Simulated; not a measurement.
# Charge state 0 of Cl_O in SiO2 (P3_221), part 2 of 2

Wanted: the geometry of Cl_O at charge 0 in SiO2 (P3_221), and the states that it brings. We take a cell of 72 host atoms with 1 O taken out and 1 Cl put in.

Plane-wave PAW DFT, PBEsol; relaxation and single points of a defect supercell.

So far. Step 2 (Relaxing the atoms, PBEsol): Among the bonds that opened: Si11–Cl5 1.62 to 2.60 Å.

## (3) Single point on the relaxed structure

Level of this step: plane-wave PAW DFT, PBEsol; single point of a neutral defect supercell on the structure relaxed with PBEsol.

Defect states can disperse in a cell of this size, so the energy is taken again at a 2×2×2 shifted mesh, on the relaxed structure. This run also reports how far each state near the gap is spread, and the spin density at the nuclei.

The sampling is now a 2×2×2 shifted mesh.

Contents of q0_M1.point/input.yaml:

```yaml
crystal:
  checkpoint: "../q0_M1.relax.run"
  host: checkpoint
basis:
  ecutwfc: 420
  xc_grid: 2
hamiltonian:
  xc: pbesol
kpoints:
  mp_grid: { grid: [2, 2, 2], shift: [0.5, 0.5, 0.5] }
magnetization:
  spin_polarized: true
  initial_magnetization: 1
  spin_locking: { lock_magnetization: hard }
scf:
  occupations: { method: fermi_dirac, width: 0.01 }
  max_iter: 60
output:
  forces: true
  eigenvalues: true
  charged_corrections:
    epsilon: [2.49, 2.49, 2.52]
    static_epsilon: [4.62, 4.62, 4.85]
    defect_position: [0.293451, 0.427731, 0.440576]
  eigenstates: { localisation: true }
  populations: true
  efg: {}
  band_densities: [{ bands: [v1, v1] }, { bands: [c1, c1] }]
  write_density: true
  write_potential: true
  volumetric_format: npy
checkpoint:
  read: "../q0_M1.relax.run"
  write: "../q0_M1.point.run"
  compress: false
  write_wavefunctions: false
  write_every: 100000
```

On the command line:

```sh
> dft run input.yaml --threads 8 --pin off --max-ram 22609MiB --backend cpu --events-out ev --progress --plain --runs-dir out
```

Numbers of over 12 decimals in the logs are rounded to 6 here.

The program printed:

```text
[...]
crystal.checkpoint: the structure is that of <dir>, a `relax` run, at its step 18: its result, under pbesol at a charge of 0 e; 72 atoms read, 0 with a starting moment; crystal.structure_sha256 for this input is
[...]
Crystal: 72 atoms, lattice volume = 922.944 Å³
Basis set: ecut = 420 eV, 18049 PW (Γ), exchange–correlation on 144×144×150 points (8 copies of the dense FFT grid, shifted against one another)
Bands: 265, of which v1, the nominal top of the filled ones, is band 193 counted from 1 (192 counted from 0)
Symmetry: 1 space group operations
[...]
k-points: 4 of 8 (time reversal used)
[...]
Stability of the state it starts from, as read at its close in the collinear treatment: not read negative (Ritz values of 1 − χ₀K, real part plus size of imaginary part, from 1.0 to 1.3, by its mixing steps under no symmetry); [...]
Starting moments: Σ|m| = 1 μB on 72 of 72 sites; this step starts from the density that it was given
[...]
iter 1 solved again at ethr=3.13e-7 eV; its pass at ethr=3.10e-3 eV (dr2=1.21e-3 eV) is discarded
[...]
SCF iter   5: F=-42415.178316 eV  HF=-42415.178316 eV  |F-HF|=1.15e-8  |Δ(HF+E_count)|=   4.05e-8  Δρ=1.15e-6 (↑1.15e-6 ↓1.03e-6)  dr2=3.44e-8  dr2_m=5.06e-10  M=1.000 μB ∫|m|=1.039 μB  ethr=2.60e-11  ⟨swp⟩=12.4  Hψ=13730  notcnv=0
SCF 1 converged in 5 iterations: F = -42415.178316 eV  dr2 = 3.44e-8
[...]
SCF converged after 5 iterations
Magnetization: 1.0000 μB (193.0000 up, 192.0000 down)
Absolute magnetization: 1.0401 μB (∫|ρ↑−ρ↓|, with the PAW one-centre terms)
[...]
Per-site moments (μB) at R_I (Å): [(5.54352697199767e-5, 0.666289), (2.7765462511491765e-5, 0.668298), (0.00329359, 0.666462), [... 69 left out ...]
Free energy (F): -42415.178316 eV
[...]
Internal energy: -42415.178316 eV  (E = F + TS)
E sigma→0 (E₀):  -42415.178316 eV
Fermi energy:    6.776238 (↑ 7.344040, ↓ 4.988275) eV
[...]
--- Forces (eV/Å), atoms counted from 1 ---
  atom   1  Si    -0.00569717    -0.00091626    -0.00014747
  atom   2  Si     0.00203072    -0.00465299    -0.00680673
  [... 1 atom left out ...]
  atom   4  O     -0.00218728     0.00418584     0.00908812
  atom   5  Cl     0.01941661    -0.00405363     0.01403913
  [... 1 atom left out ...]
  atom   7  O     -0.00865573     0.00896438     0.00364347
  [... 3 atoms left out ...]
  atom  11  Si     0.01304117    -0.02763611     0.01254469
  [... 3 atoms left out ...]
  atom  15  O      0.01374992     0.00397072    -0.02060399
  [... 1 atom left out ...]
  atom  17  O     -0.01136295     0.01561462    -0.01458718
  [... 3 atoms left out ...]
  atom  21  Si    -0.01359632    -0.00336208    -0.01809571
  [... 3 atoms left out ...]
  atom  25  O     -0.00138919     0.00117692     0.01014959
  [... 1 atom left out ...]
  atom  27  O     -0.00541348    -0.00334187    -0.00202581
  [... 8 atoms left out ...]
  atom  36  O      0.01035765    -0.00357394    -0.00666716
  [... 36 atoms left out ...]
  max |Σ_I F_I| component: 4.31e-5 eV/Å
--- PAW observables at the nuclei: V_zz in 10²¹ V/m², potentials from the cell's mean, atoms counted from 1 ---
  [... 6 lines on atoms farther from the defect left out ...]
  atom   4  O  V_zz =    +9.426429   η = 0.1033   by run symmetry: allowed
            electrostatic potential = -618.479241 V   contact ρ = 2140.371052 e/Å³   contact ρ_s (e/Å³): all electrons +0.045406, valence +0.047232
  atom   5  Cl V_zz =   +15.922905   η = 0.5218   by run symmetry: allowed
[...]
atom   7  O  V_zz =    +9.162040   η = 0.1300   by run symmetry: allowed
[...]
atom  11  Si V_zz =    -2.280327   η = 0.6669   by run symmetry: allowed
[...]
atom  15  O  V_zz =    +7.264216   η = 0.5959   by run symmetry: allowed
[...]
atom  17  O  V_zz =    +9.224589   η = 0.1463   by run symmetry: allowed
[...]
atom  21  Si V_zz =    +3.557110   η = 0.2378   by run symmetry: allowed
[...]
atom  25  O  V_zz =    +9.279416   η = 0.1413   by run symmetry: allowed
[...]
atom  27  O  V_zz =    +8.519006   η = 0.4414   by run symmetry: allowed
[...]
atom  36  O  V_zz =    +9.083395   η = 0.2464   by run symmetry: allowed
[...]
--- Band table (eV; the first three rows and the last of 8) ---
[...]
[... further k-points left out ...]
--- Löwdin populations: 72 sites ---
  site symbol       q [e]    m [muB]
     0     Si      2.2323     0.0007
     1     Si      2.2350     0.0003
  [... 1 atom left out ...]
     3      O      6.7558     0.0012
     4     Cl      7.0939     0.0943
  [... 1 atom left out ...]
     6      O      6.7615     0.0304
  [... 3 atoms left out ...]
    10     Si      2.7389     0.6583
  [... 3 atoms left out ...]
    14      O      6.7487     0.0916
  [... 1 atom left out ...]
    16      O      6.7731     0.0167
  [... 3 atoms left out ...]
    20     Si      2.3783    -0.0008
  [... 3 atoms left out ...]
    24      O      6.7609    -0.0002
  [... 1 atom left out ...]
    26      O      6.7698     0.0013
  [... 8 atoms left out ...]
    35      O      6.7725     0.0015
  [... 36 atoms left out ...]
  spilling = 0.013723 (of n_electrons = 385.000000)
--- Band densities, each state counted as filled ---
  window                                       electrons  max residual (eV)  cut levels
  bands: [v1, v1]                    1.000000 + 1.000000             2.0e-4           0
  bands: [c1, c1]                    1.000000 + 1.000000             2.1e-4           0
```

It took 96 s on 8 threads of Arm Neoverse V2, shared host; peak memory 8 GiB.

In the SCF lines HF is the Harris–Foulkes energy and dr2 the Hartree energy of the density residual, in eV; the loop may stop once dr2 is under the threshold and the program's other checks hold. Hψ counts applications of the Hamiltonian.

Under PBEsol at a 2×2×2 shifted mesh the largest force component on this structure is 0.03 eV/Å.

States next to the filling edge at the first k-point, on the run's own zero (eigenstates.tsv). The participation number counts the atoms that a state is spread over, of 72; bands count from 0.

```csv
spin,band,energy (eV),occupation,participation,largest share on,share
down,186,2.271,1.00,38.5,O43,0.05
down,187,2.309,1.00,39.5,O42,0.05
down,188,2.336,1.00,35.2,O61,0.05
down,189,2.361,1.00,32.9,Cl5,0.08
down,190,2.455,1.00,20.3,O17,0.12
down,191,2.486,1.00,18.7,O18,0.11
down,192,7.531,0.00,3.9,Si11,0.47
down,193,9.056,0.00,65.4,Cl5,0.02
down,194,9.467,0.00,29.1,Si21,0.11
down,195,9.721,0.00,57.2,O8,0.03
down,196,9.814,0.00,54.9,O60,0.04
up,187,2.304,1.00,38.9,O42,0.05
up,188,2.329,1.00,35.2,O71,0.05
up,189,2.349,1.00,35.4,Cl5,0.06
up,190,2.432,1.00,22.1,O17,0.12
up,191,2.466,1.00,23.4,O18,0.10
up,192,6.066,1.00,3.5,Si11,0.49
up,193,9.013,0.00,66.0,Si21,0.02
up,194,9.410,0.00,25.7,Si21,0.12
up,195,9.703,0.00,57.6,O13,0.03
up,196,9.780,0.00,55.8,O49,0.03
up,197,10.105,0.00,36.2,Si21,0.08
```

Under PBEsol at the first k-point of a 2×2×2 shifted mesh, the highest filled state is spin up, spread over 3 of 72 atoms, and the lowest empty one, 1.46 eV above it, is spin down, spread over 4 of 72 atoms.

Löwdin populations of the atoms near the centre, and their excess over far atoms of the same element, which can also hold differences between inequivalent host sites (the log counts sites from 0):

```csv
atom,distance from the centre (Å),electrons,excess
Cl5,1.12,7.094,-
Si11,1.79,2.739,0.503
Si21,1.95,2.378,0.142
O4,2.60,6.756,-0.017
O17,2.64,6.773,0.000
O25,2.70,6.761,-0.012
O7,2.71,6.762,-0.011
O15,3.07,6.749,-0.024
```

The largest moments in the atoms' spheres: Si11 0.10, Cl5 0.08, O15 0.08, O7 0.03, O17 0.02, O53 0.00 μB.

Isotropic hyperfine couplings from the contact spin densities (Fermi contact term with core polarisation, no dipolar part), the largest:

```csv
atom,isotope,distance from the centre (Å),contact spin density (e/Å³),A (MHz)
Si11,29Si,1.79,9.71,-1278.5
O7,17O,2.71,1.07,-96.4
Cl5,35Cl,1.12,1.37,89.3
O15,17O,3.07,0.641,-57.6
O17,17O,2.64,0.488,-43.8
Si3,29Si,4.12,0.322,-42.4
Si46,29Si,4.21,0.137,-18.0
O53,17O,3.44,0.112,-10.0
Si10,29Si,3.68,-0.0465,6.1
O23,17O,4.94,0.0463,-4.2
```

Spin density in the bc plane at fractional x = 0.294, through the centre, with atoms of Si and O within 0.45 Å of it.

Ten even steps from '_' (0.00 e/Å³) to '@' (0.17 e/Å³), each cell a mean:
```
________________________________________________________
________________________________________________________
________________________________________________________
________________________________________________________
________________________________________________________
________________________________________________________
________________________________________________________
________________________________________________________
________________________________________________________
__________________::::..________________________________
________________::****--..______________________________
________________--@@@@==..______________________________
______________..==%%**::________________________________
________________::--..__________________________________
________________________________________________________
________________________________________________________
________________________________________________________
________________________________________________________
________________________________________________________
________________________________________________________
________________________________________________________
________________________________________________________
________________________________________________________
________________________________________________________
```
Columns run along b (9.9 Å), rows up along c (10.9 Å). Atoms in or near the plane, at fractional coordinates: Si at (0.27, 0.00), Si at (0.25, 0.52), O at (0.44, 0.94), Si at (0.78, 0.99), O at (0.93, 0.44), O at (0.60, 0.19), Si at (0.77, 0.50), O at (0.94, 0.94).

Electrostatic potential energy in the bc plane at fractional x = 0.294, through the centre, with atoms of Si and O within 0.45 Å of it. With pseudopotentials it is smooth inside the atoms' cores, unlike the true potential.

Ten even steps from '0' (-43 eV) to '9' (10 eV), each cell a mean:
```
8999974002411389999730014212
6889877556510178898864356101
5568778889864555687788888644
1037889999997410378899999985
2147999999998522479999999986
6578999999998755789999999998
6579999999999854799999999999
9899999999999988999999999999
9999999999999999999999999999
9999988778999999999988789999
9999975225899999999852247999
9999973004799999999720016779
9999985336899999999740024114
7889988778988889999876574002
4468999999988777788899998545
1147999999998742368999999985
3258999999998730158999999986
6568999999999864468999999998
7569999999999984238999999999
9999999999999983027999999999
9999999999999997569999999999
9999998878899999999988889999
9999985324789999999864357999
9999972000577999999730005789
```
Columns run along b (9.9 Å; values clipped at the 3rd and 97th percentile), rows up along c (10.9 Å). Atoms in or near the plane, at fractional coordinates: Si at (0.27, 0.00), Si at (0.25, 0.52), O at (0.44, 0.94), Si at (0.78, 0.99), O at (0.93, 0.44), O at (0.60, 0.19), Si at (0.77, 0.50), O at (0.94, 0.94).

Valence density in the bc plane at fractional x = 0.294, through the centre, with atoms of Si and O within 0.45 Å of it. It is the smooth field of the valence electrons, not physical close to the nuclei.

Ten steps, logarithmic in the rise over the least value, from '_' (0.0 e/Å³) to '@' (6.4 e/Å³), each cell a mean:
```
++--..::--====--::==##%%@@%%++::..::--====--::==**%%@@%%
**==----++++++==--==##@@@@%%**------++++++==--==**@@@@@@
++==--==****++==::--++**####++----==****++==::--==**####
------====++==::....::--====------==++++==::....::--====
==++==----::::..______..::--======----::::..______..::--
****++--::..__________..::==****++--::..__________..::==
**##++--..____________..::++####**--..____________..::==
++++==::........________::--++++==--..______________..--
::::::......::::....____....::--::........::::..______..
______..::--------::....__________....::------::....____
______..::======----::::..__________::--====----::::::..
::..__..::--==--------::::..______..::------::--++++**==
==::..::------------------::::......::--------++##@@@@##
++--::--====----::----======----::--======----++##@@@@%%
++----======--::..::--==++++++==--========--::--++####**
------------::..__..::--==++++==----==--::......::--====
==++==--::..________..::--====--------::..________..::--
**##**==::..__________....::==++**++--::____________::==
**##**==::______________..::++##%%%%++--..__________::==
==++==--..________________::++%%@@%%**--..__________..::
..::::........::::..______..--**##**==::........______..
________..::------::....____..::----::::::::--::....____
..______..----==----::::::............::--------::::::..
--..__..::------::--==++++++--..__....::----::--==++++++
```
Columns run along b (9.9 Å), rows up along c (10.9 Å). Atoms in or near the plane, at fractional coordinates: Si at (0.27, 0.00), Si at (0.25, 0.52), O at (0.44, 0.94), Si at (0.78, 0.99), O at (0.93, 0.44), O at (0.60, 0.19), Si at (0.77, 0.50), O at (0.94, 0.94).

From the caveats of place-levels on the PBEsol run of this state at a 2×2×2 shifted mesh, each cut to its opening words:

- charge 0 (1 μB): its displacements don't fall off away from the defect: farther atoms stand 0.095 Å off the host's places
- charge 0 (1 μB): flagged: stability check not made

## (4) Outcome

```yaml
charge: 0
total_moment: 1.00 μB, locked in the input
energy_gained_in_the_first_finished_relaxation_of_this_state_as_set_up: 12.41 eV, from the randomly displaced start
largest_displacement_from_the_ideal_sites: 1.12 Å
neighbours_of_cl5: Si 2.05, Si 2.60, O 2.75, O 2.79, O 2.88, O 2.96, O 3.00 Å
move_of_cl5_off_its_site: 1.12 Å
highest_filled_state_at_the_first_k_point: spin up, spread over 3 of 72 atoms
lowest_empty_state_at_the_first_k_point: 1.46 eV above it, spin down, spread over 4 of 72 atoms
largest_contact_hyperfine_coupling: -1279 MHz (29Si, Si11)
```

What this shows: At charge 0 the cell relaxes by 12.41 eV from its start (a figure that depends in part on that start) in its first finished relaxation; after the last one (PBEsol) atoms stand up to 1.12 Å from the ideal sites; at the first k-point the highest filled state is spread over 3 of 72 atoms and the lowest empty one lies 1.46 eV above it. place-levels (PBEsol) holds charge 0 at 1 μB, and puts (+1/0) at 4.61 eV above the valence top, with a gap of 5.72 eV. The energy fell by 12.406 eV from the randomly displaced start; against the sites as typed, Cl5 ends farthest off, by 1.12 Å, once the mean shift is taken out. Cl5 ends 1.12 Å from where it was put, so the defect's name tells the start alone. What this leaves open: PBEsol makes the gap too small and tends to spread out bound carriers.

[Logs are printed without paths, hosts, clocks, repeated set-up lines and the standing remarks that a program may print on its own settings, such as how far it seeks lower states.]

[Hosts, paths, dates, database ids (printed as entryN), source tags and the programs' standing remarks are cut or masked in the printed files.]

[A defect's name tells the site on which it was built; relaxed atoms can leave that site.]

[For some hosts the program warned that the k-mesh of the response run may be too coarse for force constants and the static dielectric constant; such warnings are not shown here.]
